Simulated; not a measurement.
# V_Sr-H (−1) in a 54-atom cell of SrO (Fm-3m), part 2 of 2

One charge state (−1) of a complex in SrO (Fm-3m), run in a cell of 54 host atoms with 1 Sr taken out and 1 H put in.

Plane-wave PAW DFT, r2SCAN; relaxation and single points of a defect supercell at fixed charge in a uniform background.

So far. Step 2 (Geometry, r2SCAN): Neighbours of the added atoms: H54: O47 0.97, Sr23 2.85, Sr38 2.85 Å.

## 3. Levels and charges at this geometry

Level of this step: plane-wave PAW DFT, r2SCAN; single point of a charged defect supercell on the structure relaxed with r2SCAN; PAW set soft_1.

Defect states can disperse in a cell of this size, so the energy is taken again at a 2×2×2 shifted mesh, on the relaxed structure. This run also reports how far each state near the gap is spread.

The sampling is now a 2×2×2 shifted mesh.

The input, qm1.point/input.yaml:

```yaml
crystal:
  checkpoint: "../qm1.relax.run"
  host: checkpoint
total_charge: -1
basis:
  ecutwfc: 500
  xc_grid: 2
hamiltonian:
  xc: r2scan
  pseudopotentials: { kind: paw, paw: { folder: soft_1 } }
kpoints:
  mp_grid: { grid: [2, 2, 2], shift: [0.5, 0.5, 0.5] }
scf:
  occupations: { method: fermi_dirac, width: 0.01 }
  max_iter: 100
output:
  forces: true
  eigenvalues: true
  charged_corrections:
    epsilon: 3.86
    static_epsilon: 21.43
    defect_position: [0.5, 0.5, 0.5]
  eigenstates: { localisation: true }
  populations: true
  band_densities: [{ bands: [v1, v1] }, { bands: [c1, c1] }]
  write_density: true
  write_potential: true
  volumetric_format: npy
checkpoint:
  read: "../qm1.relax.run"
  write: "../qm1.point.run"
  compress: false
  write_wavefunctions: false
  write_every: 100000
```

On the command line:

```sh
dft run input.yaml --threads 8 --pin off --max-ram 15073MiB --backend cpu --events-out ev --progress --plain --runs-dir out
```

Numbers of over 12 decimals in the logs are rounded to 6 here.

The program printed:

```text
[...]
crystal.checkpoint: the structure is that of <dir>, a `relax` run, at its step 6: its result, under r2scan at a charge of -1 e; 54 atoms read, 0 with a starting moment; crystal.structure_sha256 for this input is
[...]
Crystal: 54 atoms, lattice volume = 927.516 Å³
Basis set: ecut = 500 eV, 23505 PW (Γ), exchange–correlation on 160×160×160 points (8 copies of the dense FFT grid, shifted against one another)
Bands: 266, of which v1, the nominal top of the filled ones, is band 212 counted from 1 (211 counted from 0)
Symmetry: 1 space group operations
[...]
k-points: 4 of 8 (time reversal used)
[...]
SCF iter   6: F=-107878.757094 eV  HF=-107878.757094 eV  |F-HF|=1.37e-8  |Δ(HF+E_count)|=   3.73e-8  Δρ=2.17e-6  dr2=3.36e-8  dr2_τ=5.68e-9  ethr=2.36e-11  ⟨swp⟩=23.2  Hψ=10490  notcnv=0
SCF 1 converged in 6 iterations: F = -107878.757094 eV  dr2 = 3.36e-8
[...]
SCF converged after 6 iterations
Free energy (F): -107878.757094 eV
[...]
Internal energy: -107878.757094 eV  (E = F + TS)
E sigma→0 (E₀):  -107878.757094 eV
Fermi energy:    9.293579 eV
[...]
--- Forces (eV/Å), atoms counted from 1 ---
  atom   1  Sr    -0.00047865     0.00213485    -0.00025808
  atom   2  O      0.00157414     0.00375929     0.00176964
  [... 6 atoms left out ...]
  atom   9  Sr     0.00012300    -0.00702608    -0.00397783
  [... 15 atoms left out ...]
  atom  25  Sr    -0.00401025    -0.00703412     0.00038219
  [... 3 atoms left out ...]
  atom  29  O      0.00221250     0.00070632     0.00435210
  atom  30  Sr    -0.00143026    -0.00611838     0.00040345
  [... 2 atoms left out ...]
  atom  33  O      0.00252915     0.00777663     0.00305079
  [... 1 atom left out ...]
  atom  35  O     -0.00438386    -0.00131406    -0.00154558
  [... 9 atoms left out ...]
  atom  45  O      0.00433225     0.00077160     0.00245890
  [... 1 atom left out ...]
  atom  47  O     -0.00033555     0.01440855     0.00007250
  [... 3 atoms left out ...]
  atom  51  O     -0.00169846    -0.00121618    -0.00429877
  [... 2 atoms left out ...]
  atom  54  H      0.00085634    -0.01416306     0.00127478
  max |Σ_I F_I| component: 1.28e-2 eV/Å
--- Charged-cell corrections in eV (Makov–Payne, q = -1.000 e, ε = 3.860 of the electrons, 21.430 with the ions) ---
[...]
E_corr1          = +0.552417  (monopole, q²α_M/2εL)
  F Makov-Payne    = n/a  (the rows are of the electrons' constant alone; dft place-levels tells what screens the charge)
[...]
--- Band table (eV) ---
[...]
[... further k-points left out ...]
--- Löwdin populations: 54 sites ---
  site symbol       q [e]
     0     Sr      8.3335
     1      O      7.3893
  [... 6 atoms left out ...]
     8     Sr      8.3281
  [... 15 atoms left out ...]
    24     Sr      8.3281
  [... 3 atoms left out ...]
    28      O      7.3853
    29     Sr      8.3281
  [... 2 atoms left out ...]
    32      O      7.3878
  [... 1 atom left out ...]
    34      O      7.3853
  [... 9 atoms left out ...]
    44      O      7.3853
  [... 1 atom left out ...]
    46      O      7.0801
  [... 3 atoms left out ...]
    50      O      7.3853
  [... 2 atoms left out ...]
    53      H      0.6419
  spilling = 0.018353 (of n_electrons = 424.000000)
--- Band densities, each state counted as filled ---
  window                                       electrons  max residual (eV)  cut levels
  bands: [v1, v1]                               2.000000             1.6e-9           0
  bands: [c1, c1]                               2.000000             1.3e-4           0
```

The job ended after 64 s (8 threads of Arm Neoverse V2, shared host; peak memory 5.6 GiB; 8.3 min of CPU time).

Under r2SCAN at a 2×2×2 shifted mesh the largest force component on this structure is 0.01 eV/Å.

States next to the filling edge at the first k-point, on the run's own zero (eigenstates.tsv). The participation number counts the atoms that a state is spread over, of 54; bands count from 0.

| spin | band | energy (eV) | occupation | participation | largest share on | share |
| --- | --- | --- | --- | --- | --- | --- |
| both | 206 | 7.021 | 2.00 | 13.6 | O35 | 0.12 |
| both | 207 | 7.035 | 2.00 | 21.2 | O29 | 0.10 |
| both | 208 | 7.090 | 2.00 | 11.8 | O33 | 0.20 |
| both | 209 | 7.103 | 2.00 | 10.8 | O8 | 0.13 |
| both | 210 | 7.185 | 2.00 | 10.6 | O33 | 0.19 |
| both | 211 | 7.292 | 2.00 | 7.9 | O35 | 0.16 |
| both | 212 | 11.491 | 0.00 | 44.6 | Sr1 | 0.04 |
| both | 213 | 11.522 | 0.00 | 46.7 | Sr11 | 0.03 |
| both | 214 | 11.552 | 0.00 | 47.4 | Sr7 | 0.03 |
| both | 215 | 11.852 | 0.00 | 36.3 | H54 | 0.10 |
| both | 216 | 12.030 | 0.00 | 44.5 | Sr40 | 0.05 |

Under r2SCAN at the first k-point of a 2×2×2 shifted mesh, the highest filled state is spread over 8 of 54 atoms, and the lowest empty one, 4.20 eV above it, is spread over 45 of 54 atoms.

Löwdin populations of the atoms near the centre, and their excess over far atoms of the same element, which can also hold differences between inequivalent host sites (the log counts sites from 0):

| atom | distance from the centre (Å) | electrons | excess |
| --- | --- | --- | --- |
| H54 | 1.56 | 0.642 | - |
| O47 | 2.53 | 7.080 | -0.299 |
| O51 | 2.78 | 7.385 | 0.006 |
| O45 | 2.78 | 7.385 | 0.006 |
| O35 | 2.78 | 7.385 | 0.006 |
| O29 | 2.78 | 7.385 | 0.006 |
| O33 | 2.79 | 7.388 | 0.009 |
| Sr25 | 3.53 | 8.328 | -0.005 |

Smooth density of the highest filled band in the ac plane at fractional y = 0.500, through the centre, with atoms of Sr within 0.45 Å of it.

Ten steps, logarithmic in the rise over the least value, from '0' (0.00 × 1e-3 Å⁻³) to '9' (2.38 × 1e-3 Å⁻³), each cell a mean:
```
4454321000002443223210000123454
4555421111101466422211000012345
4456643222222256521110012001234
3224534311222212320000012100122
1112335644555432453100000011001
0011236777788876333100000022100
0011114677899997630000000001000
0012125788889998742000000000110
1012225899888888642000011000122
3222325799987666530121023201123
3455444689987543202455324413222
2367745567876420035677753426532
1136755535665301246889875115653
2002433432333124556899986322443
2100000122232346777789997412112
1100000001223357899888987422100
0001100000112247899988776312210
0001210000012335789988776322110
1001220000001455556776667533100
2110001100001244443333234334212
3320002211001368743211123356544
5432100110000147752221111246655
5543211000011013543000000124554
4454321000012211233200001234444
```
Columns run along a (10.9 Å), rows up along c (10.9 Å). Atoms in or near the plane, at fractional coordinates: Sr at (0.17, 0.17), Sr at (0.18, 0.50), Sr at (0.17, 0.83), Sr at (0.50, 0.18), Sr at (0.49, 0.84), Sr at (0.83, 0.18), Sr at (0.84, 0.49), Sr at (0.83, 0.83).

Smooth density of the lowest empty band in the ac plane at fractional y = 0.500, through the centre, with atoms of Sr within 0.45 Å of it.

Values in units of 1e-3 Å⁻³, 13 rows by 16 columns, each cell a mean:
```
1.8 2.3 3.1 2.3 2.2 2.9 4.8 4.2 2.4 3.0 3.5 3.9 4.1 3.1 2.6 2.2
2.6 3.4 2.5 2.7 2.2 2.1 3.4 3.0 2.6 3.4 2.9 4.0 4.9 2.5 3.6 2.6
2.3 2.7 2.1 1.5 3.0 2.6 3.3 3.9 2.6 4.3 2.3 2.4 3.6 2.4 4.6 3.4
2.5 2.0 2.4 3.1 1.8 1.6 1.7 1.8 2.6 4.2 3.0 2.2 2.3 3.3 4.8 3.8
3.3 2.7 2.3 2.6 1.8 0.7 0.4 0.5 0.9 2.2 3.1 3.1 2.6 2.5 3.2 3.5
3.2 5.3 3.3 3.3 1.8 0.7 0.1 0.1 0.2 0.8 1.8 3.5 5.1 3.6 3.3 2.7
2.0 3.0 2.3 1.4 2.4 1.0 0.3 0.0 0.0 0.1 0.6 1.7 3.1 1.2 3.4 2.7
3.4 3.0 3.6 3.4 4.4 3.0 1.4 0.4 0.1 0.1 0.4 1.5 3.1 3.8 4.4 4.9
3.9 3.8 2.7 2.1 2.4 3.3 3.3 1.6 0.7 0.7 0.7 1.3 2.5 2.4 2.2 3.1
3.5 5.8 4.6 2.8 2.1 2.2 3.8 3.7 1.9 2.2 2.0 2.0 2.4 3.0 2.1 2.3
2.7 4.8 1.7 3.2 3.1 2.2 3.2 2.6 1.3 3.4 2.5 2.9 2.4 0.9 3.4 2.5
2.5 3.1 3.8 5.1 5.3 3.4 3.1 3.2 4.0 4.6 2.3 2.0 2.4 3.3 3.1 2.6
1.8 2.4 2.6 3.3 3.8 3.9 3.6 2.3 2.3 3.7 3.2 2.5 2.3 2.5 2.6 1.7
```
Columns run along a (10.9 Å), rows up along c (10.9 Å). Atoms in or near the plane, at fractional coordinates: Sr at (0.17, 0.17), Sr at (0.18, 0.50), Sr at (0.17, 0.83), Sr at (0.50, 0.18), Sr at (0.49, 0.84), Sr at (0.83, 0.18), Sr at (0.84, 0.49), Sr at (0.83, 0.83).

Valence density in the ac plane at fractional y = 0.500, through the centre, with atoms of Sr within 0.45 Å of it. It is the smooth field of the valence electrons, not physical close to the nuclei.

Values in e/Å³, 13 rows by 16 columns, each cell a mean:
```
0.1 0.3 0.3 0.1 0.1 0.1 0.3 0.5 0.2 0.1 0.1 0.2 0.4 0.3 0.1 0.1
0.1 1.1 2.2 1.3 0.2 0.1 0.8 2.3 1.8 0.4 0.1 0.3 1.9 2.0 0.8 0.1
0.1 0.4 1.9 2.3 0.8 0.1 0.2 1.5 2.3 1.0 0.1 0.1 1.0 2.1 1.9 0.3
0.1 0.1 0.3 0.7 0.4 0.1 0.0 0.1 0.4 0.3 0.1 0.1 0.1 0.4 0.5 0.2
0.1 0.1 0.1 0.1 0.1 0.0 0.0 0.0 0.0 0.1 0.1 0.1 0.1 0.1 0.1 0.1
0.1 0.9 1.8 0.9 0.1 0.0 0.0 0.0 0.0 0.1 0.1 0.2 1.3 1.4 0.4 0.1
0.1 0.6 2.1 2.3 0.7 0.0 0.0 0.0 0.0 0.0 0.0 0.1 1.4 2.2 1.9 0.2
0.1 0.1 0.5 1.2 0.6 0.1 0.0 0.0 0.0 0.0 0.0 0.0 0.2 1.0 1.3 0.3
0.1 0.1 0.1 0.1 0.1 0.1 0.1 0.1 0.0 0.0 0.0 0.1 0.1 0.1 0.1 0.1
0.1 0.7 1.0 0.3 0.1 0.1 0.5 1.4 0.7 0.1 0.1 0.3 1.2 0.9 0.2 0.1
0.1 1.2 2.3 1.9 0.3 0.1 0.5 2.2 2.2 0.8 0.1 0.3 2.0 2.2 1.3 0.1
0.1 0.2 1.4 1.9 0.6 0.1 0.1 0.7 1.6 1.0 0.1 0.1 0.5 1.6 1.3 0.2
0.1 0.1 0.1 0.2 0.1 0.1 0.1 0.1 0.1 0.1 0.1 0.1 0.1 0.1 0.2 0.1
```
Columns run along a (10.9 Å), rows up along c (10.9 Å). Atoms in or near the plane, at fractional coordinates: Sr at (0.17, 0.17), Sr at (0.18, 0.50), Sr at (0.17, 0.83), Sr at (0.50, 0.18), Sr at (0.49, 0.84), Sr at (0.83, 0.18), Sr at (0.84, 0.49), Sr at (0.83, 0.83).

From the caveats of place-levels on the r2SCAN run of this state at a 2×2×2 shifted mesh, each cut to its opening words:

- charge −1: it parts from the run at its places by a charge that spreads by about 3.1 Å along one vector (1.5 Å or more is wide), by its potential at epsilon 3.86, taken [...]
- charge −1: its alignment with the host at atomic sites is doubtful: the cell is too small to show whether the defect's potential has decayed: take a larger one

## 4. Summary of results

* charge: −1
* total moment: none, the run has no spin polarisation
* energy gained in the first finished relaxation of this state as set up: 2.04 eV, from the start as set up
* largest displacement from the places given at the start: 0.21 Å
* atoms nearest to the centre: H 1.56, O 2.53, O 2.78, O 2.78, O 2.78, O 2.78, O 2.79 Å
* highest filled state at the first k-point: spread over 8 of 54 atoms
* lowest empty state at the first k-point: 4.20 eV above it, spread over 45 of 54 atoms

In words: At charge −1 the cell relaxes by 2.04 eV from its start (a figure that depends in part on that start) in its first finished relaxation; after the last one (r2SCAN) atoms stand up to 0.21 Å from the places given at the start; at the first k-point the highest filled state is spread over 8 of 54 atoms and the lowest empty one lies 4.20 eV above it. place-levels (r2SCAN) holds charge −1 at 0 μB (lowest) and 2 μB (4.15 eV over the lowest), and puts (0/−1) at 0.18 eV above the valence top, with a gap of 3.80 eV. The energy fell by 2.041 eV from the randomly displaced start; against the sites as typed, O33 ends farthest off, by 0.21 Å, once the mean shift is taken out. Against a neutral run at the same places, place-levels reads the difference in charge as wide (3.15 Å where it is widest against the cell, wide from 1.55 Å); the carrier so read can be that of either run. Keep in mind: r2SCAN makes the gap too small and tends to spread out bound carriers.

[Logs are printed without paths, hosts, clocks, repeated set-up lines and the standing remarks that a program may print on its own settings, such as how far it seeks lower states.]

[Hosts, paths, dates, database ids (printed as entryN), source tags and the programs' standing remarks are cut or masked in the printed files.]

[A defect's name tells the site on which it was built; relaxed atoms can leave that site.]

[For some hosts the program warned that the k-mesh of the response run may be too coarse for force constants and the static dielectric constant; such warnings are not shown here.]
